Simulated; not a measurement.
# Magnetic state of CuI (Marshite) from several starts

Aim: find out whether CuI (Marshite) carries moments, and which collinear order costs least.

Program: an electronic-structure code. Level of theory: PBEsol with U = 6 eV on Cu d; plane-wave spin-polarised DFT, collinear, PAW, self-consistent single point; PAW set soft_1. Results are calculated unless marked as measured.

The database entry behind the starting cell differs from later determinations by our own check (about 0.15 % long (mineral sample)), so it need not match the best structure at ambient conditions.

### 1. The structure

The structure is cubic, space group F-43m (No. 216). The conventional cell has a = 6.063 Å, b = 6.063 Å, c = 6.063 Å, α = 90.00°, β = 90.00°, γ = 90.00°. Nearest to Cu lie 4 I at 2.63 Å. Nearest to I lie 4 Cu at 2.63 Å. Farther neighbours and most contacts between anions are not listed.

### 2. Order 1, typed as ferro +

The first start has every moment pointing the same way.

Input file input.yaml:

```yaml
crystal:
  lattice:
    - [0.0, 3.0315, 3.0315]
    - [3.0315, 0.0, 3.0315]
    - [3.0315, 3.0315, 0.0]
  atoms:
    - { symbol: Cu, position: [0.25, 0.25, 0.25], spin: 1.0 }
    - { symbol: I, position: [0.0, 0.0, 0.0] }
magnetization:
  spin_polarized: true
kpoints:
  mp_grid: { grid: [8, 8, 8] }
hamiltonian:
  xc: pbesol
  hubbard:
    sites: [{ species: Cu, l: d, u_eff: 6.0 }]
    projectors: ortho-atomic
  pseudopotentials: { kind: paw, paw: { folder: soft_1 }, xc_functional: pbe }
scf:
  occupations: { method: fermi_dirac, width: 0.05 }
checkpoint:
  write: ground.run
  compress: false
  write_wavefunctions: false
  write_every: 100000
```

On the command line:

```
dft run input.yaml --threads 4 --pin off --max-ram 8192MiB --backend cpu --events-out ev --progress --plain --runs-dir out
```

Numbers of over 12 decimals in the logs are rounded to 6 here.

The log of the run:

```text
Engine: dft, aarch64-unknown-linux-gnu
Pseudopotentials: kind: paw
Pseudopotential: Cu, paw, valence charge 19, recommended cutoff 420 eV (normal), soft_1/Cu.paw
Pseudopotential: I, paw, valence charge 17, recommended cutoff 420 eV (normal), soft_1/I.paw
Functional definition: PBEsol
  exchange = pbesol_x
  correlation = pbesol_c
Crystal: 2 atoms, lattice volume = 55.719 Å³
Basis set: ecut = 420 eV, 1067 PW (Γ)
Bands: 23, of which v1, the nominal top of the filled ones, is band 18 counted from 1 (17 counted from 0)
Symmetry: 24 space group operations
Space group: F-43m (ITA 216), of the structure as read, at distance tolerance 3.8e-5 Å
Magnetic group: BNS 216.74 (UNI 1576), of the structure as read, at distance tolerance 3.8e-5 Å
k-points: 29 of 512 (time reversal used)
Non-local potential: Cu, projectors of the file, l = 0: 3, l = 1: 2, l = 2: 3, l = 3: 1
Non-local potential: I, projectors of the file, l = 0: 2, l = 1: 2, l = 2: 2, l = 3: 1
PAW form: soft (Blöchl's): semilocal exchange-correlation on the pseudo side does not see the compensation charge
PAW frozen core: Cu, regenerated for the run's functional, and the local potential with it (the file was generated under x = pbe(κ = 0.804, μ = 0.219515), c = pbe(β = 0.066725))
PAW frozen core: I, regenerated for the run's functional, and the local potential with it (the file was generated under x = pbe(κ = 0.804, μ = 0.219515), c = pbe(β = 0.066725))
PAW one-centre angular grid: Cu, 590 points (default); XC on 64 Gauss nodes
PAW one-centre angular grid: I, 590 points (default); XC on 64 Gauss nodes
Initial density: superposition of atomic densities (chi_scale 0.1, normalization cell, long waves kept (reshape's long-wave potential 0.00 eV rms))
Starting moments: Σ|m| = 1 μB on 1 of 2 sites
Initial wavefunctions: pseudopotential atomic-orbital guess
Functional: x = pbesol(κ = 0.804, μ = 0.123457), c = pbesol(β = 0.046)
SCF iter   1: F=—  HF=-14021.920231 eV  |F-HF|=—  |Δ(HF+E_count)|=         —  Δρ=1.05e-1 (↑3.31e-2 ↓1.05e-1)  dr2=3.78e0  dr2_m=2.23e0  M=0.000 μB ∫|m|=0.096 μB  β_m=0.30  ethr=3.10e-3  ⟨swp⟩=7.3  Hψ=6729  notcnv=0
preconditioner: auto → none  [insulator: Δε(μ)=1.406 eV  Ē_g=12.196 eV  σ=0.050 eV  W_gap=1.00  n_scr=14 (ndim 8)  ℏωp=21.1 eV  f_vac=0.150  D(μ)=0.00/eV (n_scr^D=0)  ε∞_Penn≈4.0]
SCF iter   2: F=—  HF=-14021.038781 eV  |F-HF|=—  |Δ(HF+E_count)|=   8.81e-1  Δρ=5.67e-2 (↑5.67e-2 ↓3.62e-2)  dr2=2.16e-1  dr2_m=1.07e0  M=0.000 μB ∫|m|=0.110 μB  β_m=0.30  ethr=3.10e-3  ⟨swp⟩=3.5  Hψ=3364  notcnv=0  defer=56
SCF iter   3: F=—  HF=-14021.050805 eV  |F-HF|=—  |Δ(HF+E_count)|=   1.20e-2  Δρ=3.46e-2 (↑3.31e-2 ↓3.46e-2)  dr2=4.72e-2  dr2_m=5.77e-1  M=0.000 μB ∫|m|=0.075 μB  β_m=0.30  ethr=5.99e-4  ⟨swp⟩=2.0  Hψ=2780  notcnv=0  defer=56
SCF iter   4: F=—  HF=-14021.105339 eV  |F-HF|=—  |Δ(HF+E_count)|=   5.45e-2  Δρ=2.72e-2 (↑2.72e-2 ↓2.15e-2)  dr2=1.14e-2  dr2_m=3.02e-1  M=0.000 μB ∫|m|=0.059 μB  β_m=0.30  ethr=1.31e-4  ⟨swp⟩=2.7  Hψ=2384  notcnv=0  defer=56
SCF iter   5: F=—  HF=-14021.146435 eV  |F-HF|=—  |Δ(HF+E_count)|=   4.11e-2  Δρ=1.86e-2 (↑1.86e-2 ↓1.68e-2)  dr2=9.39e-4  dr2_m=1.60e-1  M=0.000 μB ∫|m|=0.044 μB  β_m=0.30  ethr=3.16e-5  ⟨swp⟩=2.0  Hψ=2312  notcnv=0  defer=56
SCF iter   6: F=—  HF=-14021.159139 eV  |F-HF|=—  |Δ(HF+E_count)|=   1.27e-2  Δρ=1.41e-2 (↑1.41e-2 ↓1.17e-2)  dr2=1.71e-3  dr2_m=8.49e-2  M=0.000 μB ∫|m|=0.033 μB  β_m=0.30  ethr=2.61e-6  ⟨swp⟩=2.3  Hψ=2122  notcnv=0  defer=56
Mixer restart at iter 6: flushing history
spin-set hold released at iteration 6 (site moments contracting): the magnetisation degrees of freedom join the quasi-Newton model from the next iteration; the mixer history was flushed
SCF iter   7: F=—  HF=-14021.165061 eV  |F-HF|=—  |Δ(HF+E_count)|=   5.92e-3  Δρ=9.77e-3 (↑9.77e-3 ↓9.08e-3)  dr2=1.31e-4  dr2_m=4.54e-2  M=0.000 μB ∫|m|=0.025 μB  β_m=0.65  ethr=2.61e-6  ⟨swp⟩=1.5  Hψ=1610  notcnv=0  defer=56
SCF iter   8: F=—  HF=-14021.175563 eV  |F-HF|=—  |Δ(HF+E_count)|=   1.05e-2  Δρ=3.48e-3 (↑3.48e-3 ↓2.94e-3)  dr2=1.37e-2  dr2_m=3.94e-5  M=-0.000 μB ∫|m|=0.003 μB  β_m=0.45  ethr=3.63e-7  ⟨swp⟩=3.0  Hψ=2856  notcnv=0  defer=56
SCF iter   9: F=—  HF=-14021.171677 eV  |F-HF|=—  |Δ(HF+E_count)|=   3.89e-3  Δρ=2.03e-4 (↑1.19e-4 ↓2.03e-4)  dr2=1.90e-5  dr2_m=8.88e-6  M=-0.000 μB ∫|m|=0.003 μB  β_m=0.69  ethr=3.63e-7  ⟨swp⟩=3.0  Hψ=3161  notcnv=0  defer=56
SCF iter  10: F=—  HF=-14021.171697 eV  |F-HF|=—  |Δ(HF+E_count)|=   2.01e-5  Δρ=8.70e-5 (↑4.57e-5 ↓8.70e-5)  dr2=8.30e-7  dr2_m=2.11e-6  M=-0.000 μB ∫|m|=0.001 μB  β_m=0.84  ethr=5.26e-8  ⟨swp⟩=2.0  Hψ=1825  notcnv=0  defer=56
SCF iter  11: F=—  HF=-14021.171701 eV  |F-HF|=—  |Δ(HF+E_count)|=   4.31e-6  Δρ=1.36e-5 (↑1.36e-5 ↓3.32e-6)  dr2=7.99e-8  dr2_m=3.51e-8  M=-0.000 μB ∫|m|=0.000 μB  β_m=0.81  ethr=2.78e-10  ⟨swp⟩=1.6  Hψ=3731  notcnv=0
iter 12 did not close the SCF: its close was put off for a magnetic moment that had not settled (scf_convergence_deferred on its scf_iter line)
SCF iter  12: F=-14021.171701 eV  HF=-14021.171701 eV  |F-HF|=7.46e-9  |Δ(HF+E_count)|=   2.74e-8  Δρ=3.92e-6 (↑1.65e-6 ↓3.92e-6)  dr2=1.32e-8  dr2_m=3.06e-9  M=0.000 μB ∫|m|=0.000 μB  β_m=0.75  ethr=2.22e-10  ⟨swp⟩=2.5  Hψ=2847  notcnv=0
iter 13 did not close the SCF: its close was put off for a magnetic moment that had not settled (scf_convergence_deferred on its scf_iter line)
SCF iter  13: F=-14021.171701 eV  HF=-14021.171701 eV  |F-HF|=9.09e-10  |Δ(HF+E_count)|=  7.09e-10  Δρ=1.48e-6 (↑1.48e-6 ↓1.08e-6)  dr2=4.96e-10  dr2_m=7.94e-10  M=0.000 μB ∫|m|=0.000 μB  β_m=0.81  ethr=3.68e-11  ⟨swp⟩=1.0  Hψ=3658  notcnv=0
iter 14 did not close the SCF: its close was put off for a magnetic moment that had not settled (scf_convergence_deferred on its scf_iter line)
SCF iter  14: F=-14021.171701 eV  HF=-14021.171701 eV  |F-HF|=6.55e-11  |Δ(HF+E_count)|=   1.54e-9  Δρ=3.27e-7 (↑3.27e-7 ↓3.02e-7)  dr2=1.04e-11  dr2_m=4.83e-11  M=0.000 μB ∫|m|=0.000 μB  β_m=0.84  ethr=1.38e-12  ⟨swp⟩=1.0  Hψ=3888  notcnv=0
SCF iter  15: F=-14021.171701 eV  HF=-14021.171701 eV  |F-HF|=5.46e-12  |Δ(HF+E_count)|=  1.00e-10  Δρ=4.43e-8 (↑4.43e-8 ↓3.51e-8)  dr2=7.56e-14  dr2_m=7.98e-13  M=0.000 μB ∫|m|=0.000 μB  ethr=1.00e-12  ⟨swp⟩=1.0  Hψ=3328  notcnv=0
SCF 1 converged in 15 iterations: F = -14021.171701 eV  dr2 = 7.56e-14
  greatest PAW one-centre occupation: 1.000 electrons in one spin orbital (limit 2), on the Cu atom at site 0 (counted from 0), in its partial waves of l = 0
WARN: the starting moments were not kept: the SCF closed with an absolute magnetisation of 1.0e-6 μB, where they sum to 1 μB in size (1 site). That is at most 0.1 of that sum. Measured as dr2_m measures the in/out step, that magnetisation stands 1.7e-13 eV from none, at or under the dr2_threshold of 1.0e-7 eV: it is no larger than a step whose dr2_m would equal this threshold. The system may hold no moment; this SCF  [...]
SCF converged after 15 iterations
Magnetization: 0.0000 μB (18.0000 up, 18.0000 down)
Absolute magnetization: 0.0000 μB (∫|ρ↑−ρ↓|, with the PAW one-centre terms)
Spin contamination: 0.0000 ħ² per cell (⟨S²⟩ above its minimum at these occupations)
Per-site moments (μB) at R_I (Å): [(-2.2217994217560147e-8, 1.082959), (2.2041941375073186e-7, 1.082959)]
Free energy (F): -14021.171701 eV
Harris-Foulkes:  -14021.171701 eV  (|F-HF|=5.46e-12)
Internal energy: -14021.171701 eV  (E = F + TS)
E sigma→0 (E₀):  -14021.171701 eV
Fermi energy:    8.116631 eV
--- Per-component energies (eV) ---
  E_band       = -893.961499
  E_kinetic    = 420.487337
  E_local      = -8268.792127  (includes V_loc(G=0)·N_el)
  E_nonlocal   = 1025.959324
  E_hartree    = 3622.272236
  E_xc         = -173.366394
  E_vxc        = -196.669856  (∫ρ·V_xc dr)
  E_hubbard    = 0.152870  (on-site DFT+U / exact-exchange correction)
  E_vhub       = -29.540588  (the Hubbard potential's part of the band-sum identity)
  E_paw        = -6494.370402  (= ΣΔE_a)
  E_vpaw       = -1089.948648  (= ΣTr[D̂ρ^β])
  E_aug_tail   = -0.001431  (compensation charges beyond the density's cutoff)
  E_ewald      = -4154.131452
  E_core_change = 0.618339  (= ΣΔE_core)
  E_smearing   = -0.000000  (= −TS)
  E_closure    = 0.000000  (closes the sum)
  Σ components = -14021.171701   (vs F -14021.171701, Δ=0.00e0)
Occupation matrices written to <dir>
```

The job ended after 4 s (4 threads of Arm Neoverse V1, shared host; peak memory 0.41 GiB).

The site moment vanishes on all atoms.

The run ends non-magnetic by the rule used here (no moment over 0.15 μB; the largest is 0.000).

### 3. Run 2 (antiferro q=(0,1/2,1/2) +−)

Wavevectors q are in fractions of the reciprocal vectors of the first cell as typed.

Opposed moments come next; the k mesh has the same density, so that energies compare.

The cell is doubled to 4 atoms to hold this order.

input.yaml, the sections that differ from step 2:

```yaml
crystal:
  lattice:
    - [0.0, 3.0315, 3.0315]
    - [6.063, 0.0, 6.063]
    - [6.063, 3.0315, 3.0315]
  atoms:
    - { symbol: Cu, position: [0.25, 0.0, 0.25], spin: 1.0 }
    - { symbol: Cu, position: [0.25, 0.5, 0.25], spin: -1.0 }
    - { symbol: I, position: [0.0, 0.0, 0.0] }
    - { symbol: I, position: [0.0, 0.5, 0.0] }
kpoints:
  mp_grid: { grid: [8, 4, 8] }
# magnetization, hamiltonian, scf, checkpoint: as in step 2
```

The log of the run:

```text
[...]
Crystal: 4 atoms, lattice volume = 111.438 Å³
Basis set: ecut = 420 eV, 2173 PW (Γ)
Bands: 45, of which v1, the nominal top of the filled ones, is band 36 counted from 1 (35 counted from 0)
Symmetry: 8 space group operations
[...]
k-points: 39 of 256 (time reversal used)
[...]
Starting moments: Σ|m| = 2 μB on 2 of 4 sites
Starting magnetic order: antiferromagnet; a translation exchanges its spin sublattices: spin-degenerate at every k-point
[...]
SCF iter   1: F=—  HF=-28043.841392 eV  |F-HF|=—  |Δ(HF+E_count)|=         —  Δρ=7.74e-2 (↑7.74e-2 ↓7.74e-2)  dr2=7.50e0  dr2_m=4.44e0  M=0.000 μB ∫|m|=0.140 μB  β_m=0.30  ethr=3.10e-3  ⟨swp⟩=8.9  Hψ=7775  notcnv=0  defer=3
[...]
spin=Collinear: Resta preconditioning applied to the charge; magnetization (m = ρ↑ − ρ↓) channel mixes plain (no charge-response kernel on spin).
SCF iter   2: F=—  HF=-28042.444952 eV  |F-HF|=—  |Δ(HF+E_count)|=    1.40e0  Δρ=4.81e-2 (↑4.81e-2 ↓4.81e-2)  dr2=1.52e0  dr2_m=2.19e0  M=0.000 μB ∫|m|=0.141 μB  β_m=0.30  ethr=3.10e-3  ⟨swp⟩=3.0  Hψ=3144  notcnv=0  defer=112
[...]
SCF iter  15: F=-28042.343403 eV  HF=-28042.343403 eV  |F-HF|=1.13e-9  |Δ(HF+E_count)|=   1.12e-8  Δρ=5.79e-7 (↑5.79e-7 ↓5.79e-7)  dr2=1.67e-9  dr2_m=2.53e-12  M=0.000 μB ∫|m|=0.000 μB  ethr=1.89e-11  ⟨swp⟩=1.0  Hψ=4650  notcnv=0
SCF 1 converged in 15 iterations: F = -28042.343403 eV  dr2 = 1.67e-9
[...]
SCF converged after 15 iterations
Magnetization: 0.0000 μB (36.0000 up, 36.0000 down)
Absolute magnetization: 0.0000 μB (∫|ρ↑−ρ↓|, with the PAW one-centre terms)
[...]
Per-site moments (μB) at R_I (Å): [(-5.606055320869487e-8, 1.082959), (5.606055320869488e-8, 1.082959), (9.719988585737437e-17, 1.082959), (-9.719990443107282e-17, 1.082959)]
Free energy (F): -28042.343403 eV
[...]
Internal energy: -28042.343403 eV  (E = F + TS)
E sigma→0 (E₀):  -28042.343403 eV
Fermi energy:    8.116614 eV
[...]
Occupation matrices written to <dir>
```

It took 6.9 s on 4 threads; peak memory 0.65 GiB; 26 s of CPU time.

The site moment vanishes on all atoms.

The run ends non-magnetic by the rule used here (no moment over 0.15 μB; the largest is 0.000).

### 4. Order 3, typed as antiferro q=(0,0,1/2) +−

A self-consistent run from these starting moments shows which magnetic state they lead to.

This order needs a doubled cell of 4 atoms.

This run holds the same structure in another cell (b 8.574 → 4.287 Å, c 7.426 → 8.574 Å, α 30.0 → 60.0°, β 54.7 → 60.0°).

input.yaml, the sections that differ from step 3:

```yaml
crystal:
  lattice:
    - [0.0, 3.0315, 3.0315]
    - [3.0315, 0.0, 3.0315]
    - [6.063, 6.063, 0.0]
  atoms:
    - { symbol: Cu, position: [0.25, 0.25, 0.125], spin: 1.0 }
    - { symbol: Cu, position: [0.25, 0.25, 0.625], spin: -1.0 }
    - { symbol: I, position: [0.0, 0.0, 0.0] }
    - { symbol: I, position: [0.0, 0.0, 0.5] }
kpoints:
  mp_grid: { grid: [8, 8, 4] }
# magnetization, hamiltonian, scf, checkpoint: as in step 3
```

The log of the run:

```text
[...]
Crystal: 4 atoms, lattice volume = 111.438 Å³
Basis set: ecut = 420 eV, 2135 PW (Γ)
Bands: 45, of which v1, the nominal top of the filled ones, is band 36 counted from 1 (35 counted from 0)
Symmetry: 6 space group operations
[...]
k-points: 35 of 256 (time reversal used)
[...]
Starting moments: Σ|m| = 2 μB on 2 of 4 sites
[...]
Absolute magnetization: 0.0000 μB (∫|ρ↑−ρ↓|, with the PAW one-centre terms)
[...]
Per-site moments (μB) at R_I (Å): [(-7.4740422969918e-8, 1.082959), (7.474042296991805e-8, 1.082959), (6.044188659188237e-8, 1.082959), (-6.044188659188237e-8, 1.082959)]
Free energy (F): -28042.343402 eV
[...]
Internal energy: -28042.343402 eV  (E = F + TS)
E sigma→0 (E₀):  -28042.343402 eV
Fermi energy:    8.116614 eV
[...]
Occupation matrices written to <dir>
[key lines of the parts left out:]
SCF converged after 15 iterations
Magnetization: 0.0000 μB (36.0000 up, 36.0000 down)
```

It took 6.4 s on 4 threads; peak memory 0.6 GiB.

The site moment vanishes on all atoms.

The run ends non-magnetic by the rule used here (no moment over 0.15 μB; the largest is 0.000).

### 5. Results

```
lowest state found        : non-magnetic
starts that kept a moment : 0 of 3
```

None of the 3 starts keeps a moment, so these runs find no magnetism at this level; orders in larger cells may still exist. The runs' energies spread over under 0.001 meV an atom.

To bear in mind: Only 1 distinct end states were reached, which is no proof of the ground state: further patterns and wavevectors are not in the ranking. The cell is a database entry; whether it is the phase that this substance takes at low temperature was not checked, so the results belong to this structure alone.

[Logs and program files are shortened in this print: banners, set-up blocks, solver, clock and traceback lines can be left out without a mark of their own.]

[Logs are printed without paths, hosts, clocks, repeated set-up lines and the standing remarks that a program may print on its own settings, such as how far it seeks lower states.]

[Hosts, paths, dates, database ids (printed as entryN), source tags and the programs' standing remarks are cut or masked in the printed files.]

[Where a cell is said to come from a database of computed structures, the database is the Materials Project.]
